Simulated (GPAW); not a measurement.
# CaSe: what the settings do to the optical spectrum, part 2 of 2

Settings are changed, step by step, from a base run on CaSe. The cell comes from an older database entry, whose edges can differ from later determinations, mostly by under a per cent.

GPAW 26.7.0; DFT, PBE, plane-wave PAW (GPAW data sets), scalar-relativistic, RPA, optical limit.

So far, electronic dielectric constant ε∞, mean over x, y and z (by symmetry where fewer were run): step 4 (dielectric function, RPA) 5.16.

The database entry behind the starting cell differs from later determinations by our own check (0.1 to 0.3 % short, probably kX units), so it need not match the best structure at ambient conditions.

### 8. Scissors of 1.6 eV

df.py reads:

```python
from gpaw.response.df import DielectricFunction

df = DielectricFunction('full.gpw', frequencies={'type': 'nonlinear', 'domega0': 0.03, 'omega2': 8},
                        ecut=50,
                        eta=0.15,
                        nbands=47,
                        eshift=1.6,
                        txt='df.txt')
for direction in ['x']:
    df.get_dielectric_function(xc='RPA', direction=direction, filename=f'df_{direction}.csv')
```

Launch:

```sh
$ OMP_NUM_THREADS=1 python df.py
```

The log of the run:

```text
Using integrator: PointIntegrator
NonLinearFrequencyDescriptor(from 0.000 to 81.948 eV, 522 points)
Nonperiodic BCs:  [False False False]
Using integrator: PointIntegrator
NonLinearFrequencyDescriptor(from 0.000 to 81.948 eV, 522 points)
Nonperiodic BCs:  [False False False]

Calculating chi0 body with:
    Ground state adapter containing:
    Number of spins: 1
    Number of kpoints: 1000
    Number of irreducible kpoints: 47
    Number of completely occupied states: 8
    Number of partially occupied states: 8

    Linear response parametrization:
    q_c: [0.0, 0.0, 0.0]
[...]
Calculating chi0 optical extensions with:
    Ground state adapter containing:
    Number of spins: 1
    Number of kpoints: 1000
    Number of irreducible kpoints: 47
    Number of completely occupied states: 8
    Number of partially occupied states: 8

    Linear response parametrization:
    Number of frequency points: 522
    Planewave cutoff: 50.0
    Number of bands: 47
    Number of planewaves: 51
    Broadening (eta): 0.15
Integrating chi0 head and wings.

Symmetries of q_c:
    Direct symmetries (Uq -> q): 48
    Indirect symmetries (TUq -> q): 0
In total 48 allowed symmetries.

47 groups of equivalent kpoints. 95.3% reduction.

Integral kind: spectral function wings
```

It took 13 s on 1 thread of Arm Neoverse V1, shared host; peak memory 0.26 GiB.

Numbers from this step:

- electronic dielectric constant ε∞, mean over x, y and z (by symmetry where fewer were run): 4.313
- main peak of Im epsilon, first axis: 7.116 eV

The Im ε has structure finer than the step of the table below, so its rows give means over 0.25 eV, whole bins alone (the curve runs from 0 to 14.0 eV). Peaks (eV: height): base run 4.607: 6.31, 5.515: 6.40, 11.556: 2.35; scissors of 1.6 eV 6.177: 6.37, 7.097: 6.47, 13.169: 2.41.

The runs together. Im ε against photon energy; means over each step:

```tsv
photon energy (eV)	base run	scissors of 1.6 eV
0.25	0.0111	0.00465
0.50	0.0227	0.00939
0.75	0.0352	0.0143
1.00	0.0493	0.0195
1.25	0.0659	0.0251
1.50	0.0862	0.0313
1.75	0.113	0.0381
2.00	0.149	0.0460
2.25	0.205	0.0552
2.50	0.305	0.0661
2.75	0.559	0.0795
3.00	1.27	0.0964
3.25	2.30	0.119
3.50	3.25	0.149
3.75	4.45	0.195
4.00	5.12	0.272
4.25	5.19	0.436
4.50	6.00	0.958
4.75	5.81	1.86
5.00	5.73	2.97
5.25	6.05	3.93
5.50	6.28	5.08
5.75	6.20	5.16
6.00	5.73	5.66
6.25	6.01	6.14
6.50	5.69	5.64
6.75	5.52	6.12
7.00	5.73	6.18
7.25	5.75	6.37
7.50	5.31	5.98
7.75	4.18	5.86
8.00	3.56	5.94
8.25	3.45	5.67
8.50	3.18	5.66
8.75	2.77	5.84
9.00	2.06	5.67
9.25	1.44	4.69
9.50	1.44	3.79
9.75	1.64	3.50
10.00	1.71	3.40
10.25	1.57	2.98
10.50	1.66	2.46
10.75	1.64	1.61
11.00	1.65	1.47
11.25	1.82	1.56
11.50	2.21	1.77
11.75	1.92	1.66
12.00	1.51	1.64
12.25	1.38	1.68
12.50	1.13	1.68
12.75	0.971	1.77
13.00	0.889	2.08
13.25	0.843	2.21
13.50	0.732	1.64
13.75	0.635	1.49
```

ε∞ goes from 5.16 to 4.31 and the main peak goes from 5.52 to 7.12 eV, at about the same cost with the bands' step included (this step alone took 13 s, against 13 s).

### 9. Scissors of 2 eV

Edit df.py of step 8 so:

```diff
@@ -6,3 +6,3 @@
                         nbands=47,
-                        eshift=1.6,
+                        eshift=2.0,
                         txt='df.txt')
```

Launch:

```sh
$ OMP_NUM_THREADS=1 python df.py
```

The log of the run:

```text
Using integrator: PointIntegrator
NonLinearFrequencyDescriptor(from 0.000 to 81.948 eV, 522 points)
Nonperiodic BCs:  [False False False]
Using integrator: PointIntegrator
NonLinearFrequencyDescriptor(from 0.000 to 81.948 eV, 522 points)
Nonperiodic BCs:  [False False False]

Calculating chi0 body with:
    Ground state adapter containing:
    Number of spins: 1
    Number of kpoints: 1000
    Number of irreducible kpoints: 47
    Number of completely occupied states: 8
    Number of partially occupied states: 8

    Linear response parametrization:
    q_c: [0.0, 0.0, 0.0]
[...]
Calculating chi0 optical extensions with:
    Ground state adapter containing:
    Number of spins: 1
    Number of kpoints: 1000
    Number of irreducible kpoints: 47
    Number of completely occupied states: 8
    Number of partially occupied states: 8

    Linear response parametrization:
    Number of frequency points: 522
    Planewave cutoff: 50.0
    Number of bands: 47
    Number of planewaves: 51
    Broadening (eta): 0.15
Integrating chi0 head and wings.

Symmetries of q_c:
    Direct symmetries (Uq -> q): 48
    Indirect symmetries (TUq -> q): 0
In total 48 allowed symmetries.

47 groups of equivalent kpoints. 95.3% reduction.

Integral kind: spectral function wings
```

It took 13 s on 1 thread; peak memory 0.26 GiB.

This step gave:

```
electronic dielectric constant ε∞, mean over x, y and z (by symmetry where fewer were run) : 4.158
main peak of Im epsilon, first axis                                                        : 7.516 eV
```

The runs together. Im ε against photon energy; read off at these points:

```tsv
photon energy (eV)	base run	scissors of 2 eV
0.00	0	0
0.50	0.0227	0.00786
1.00	0.0492	0.0162
1.50	0.0860	0.0258
2.00	0.149	0.0373
2.50	0.301	0.0524
3.00	1.29	0.0736
3.50	3.22	0.107
4.00	5.16	0.167
4.50	6.09	0.318
4.61	6.30	0.390
5.00	5.65	1.32
5.50	6.38	3.26
6.00	5.70	5.21
6.28	6.23	5.24
6.50	5.58	6.17
7.00	5.80	5.73
7.50	5.38	6.48
8.00	3.55	5.78
8.50	3.18	5.67
9.00	2.06	5.86
9.50	1.43	5.46
10.00	1.71	3.62
10.50	1.69	3.25
11.00	1.64	2.11
11.50	2.24	1.47
12.00	1.50	1.76
12.50	1.12	1.73
13.00	0.880	1.68
13.50	0.723	2.29
```

ε∞ goes from 5.16 to 4.16 and the main peak goes from 5.52 to 7.52 eV, at about the same cost with the bands' step included (this step alone took 13 s, against 13 s).

The most distinct maxima of the Im ε (base run) lie at 4.61, 5.51 and 11.56 eV, the highest at 5.51 eV. 

### 10. Cost and result

Times include the step that made the bands; memory is that of the last step alone.

Times are for 1 thread of Arm Neoverse V1, shared host. Results by setting:

```tsv
no.	run	electronic dielectric constant ε∞, mean over x, y and z (by symmetry where fewer were run)	main peak of Im epsilon, first axis (eV)	time	memory (GiB)
1	dielectric function, RPA	5.159	5.520	1.7 min	0.26
2	scissors of 0.4 eV	4.904	5.920	1.7 min	0.26
3	scissors of 0.8 eV	4.681	6.315	1.7 min	0.26
4	scissors of 1.2 eV	4.486	6.721	1.7 min	0.26
5	scissors of 1.6 eV	4.313	7.116	1.7 min	0.26
6	scissors of 2 eV	4.158	7.516	1.7 min	0.26
```

### 11. What came out

```yaml
electronic_dielectric_constant_eps_infinity_mean_over_x_y_and_z_by_symmetry_where_fewer_were_run_rpa: 5.16
main_peak_of_im_epsilon_first_axis: 5.52 eV
```

What this shows: ε∞ moves most in “scissors of 2 eV” (-19 %), “scissors of 1.6 eV” (-16 %) and “scissors of 1.2 eV” (-13 %). On the mesh the gap is 2.04 eV and the least direct gap 2.98 eV, so on this mesh the band edges lie at different points. Across the runs of step 10 the electronic dielectric constant ε∞, mean over x, y and z (by symmetry where fewer were run) runs from 4.16 (scissors of 2 eV) to 5.16 (dielectric function, RPA). Excitons and phonon-assisted transitions are missing; PBE gaps are as a rule too small, which pulls the onset down and ε∞ up. The sum runs over mesh points, so small or evenly spaced maxima can still be ripples of the mesh.

[Machine, clock and banner lines and Python warnings are left out of the logs.]

[Logs are printed without paths, hosts, clocks, repeated set-up lines and the standing remarks that a program may print on its own settings, such as how far it seeks lower states.]

[Hosts, paths, dates, database ids (printed as entryN), source tags and the programs' standing remarks are cut or masked in the printed files.]
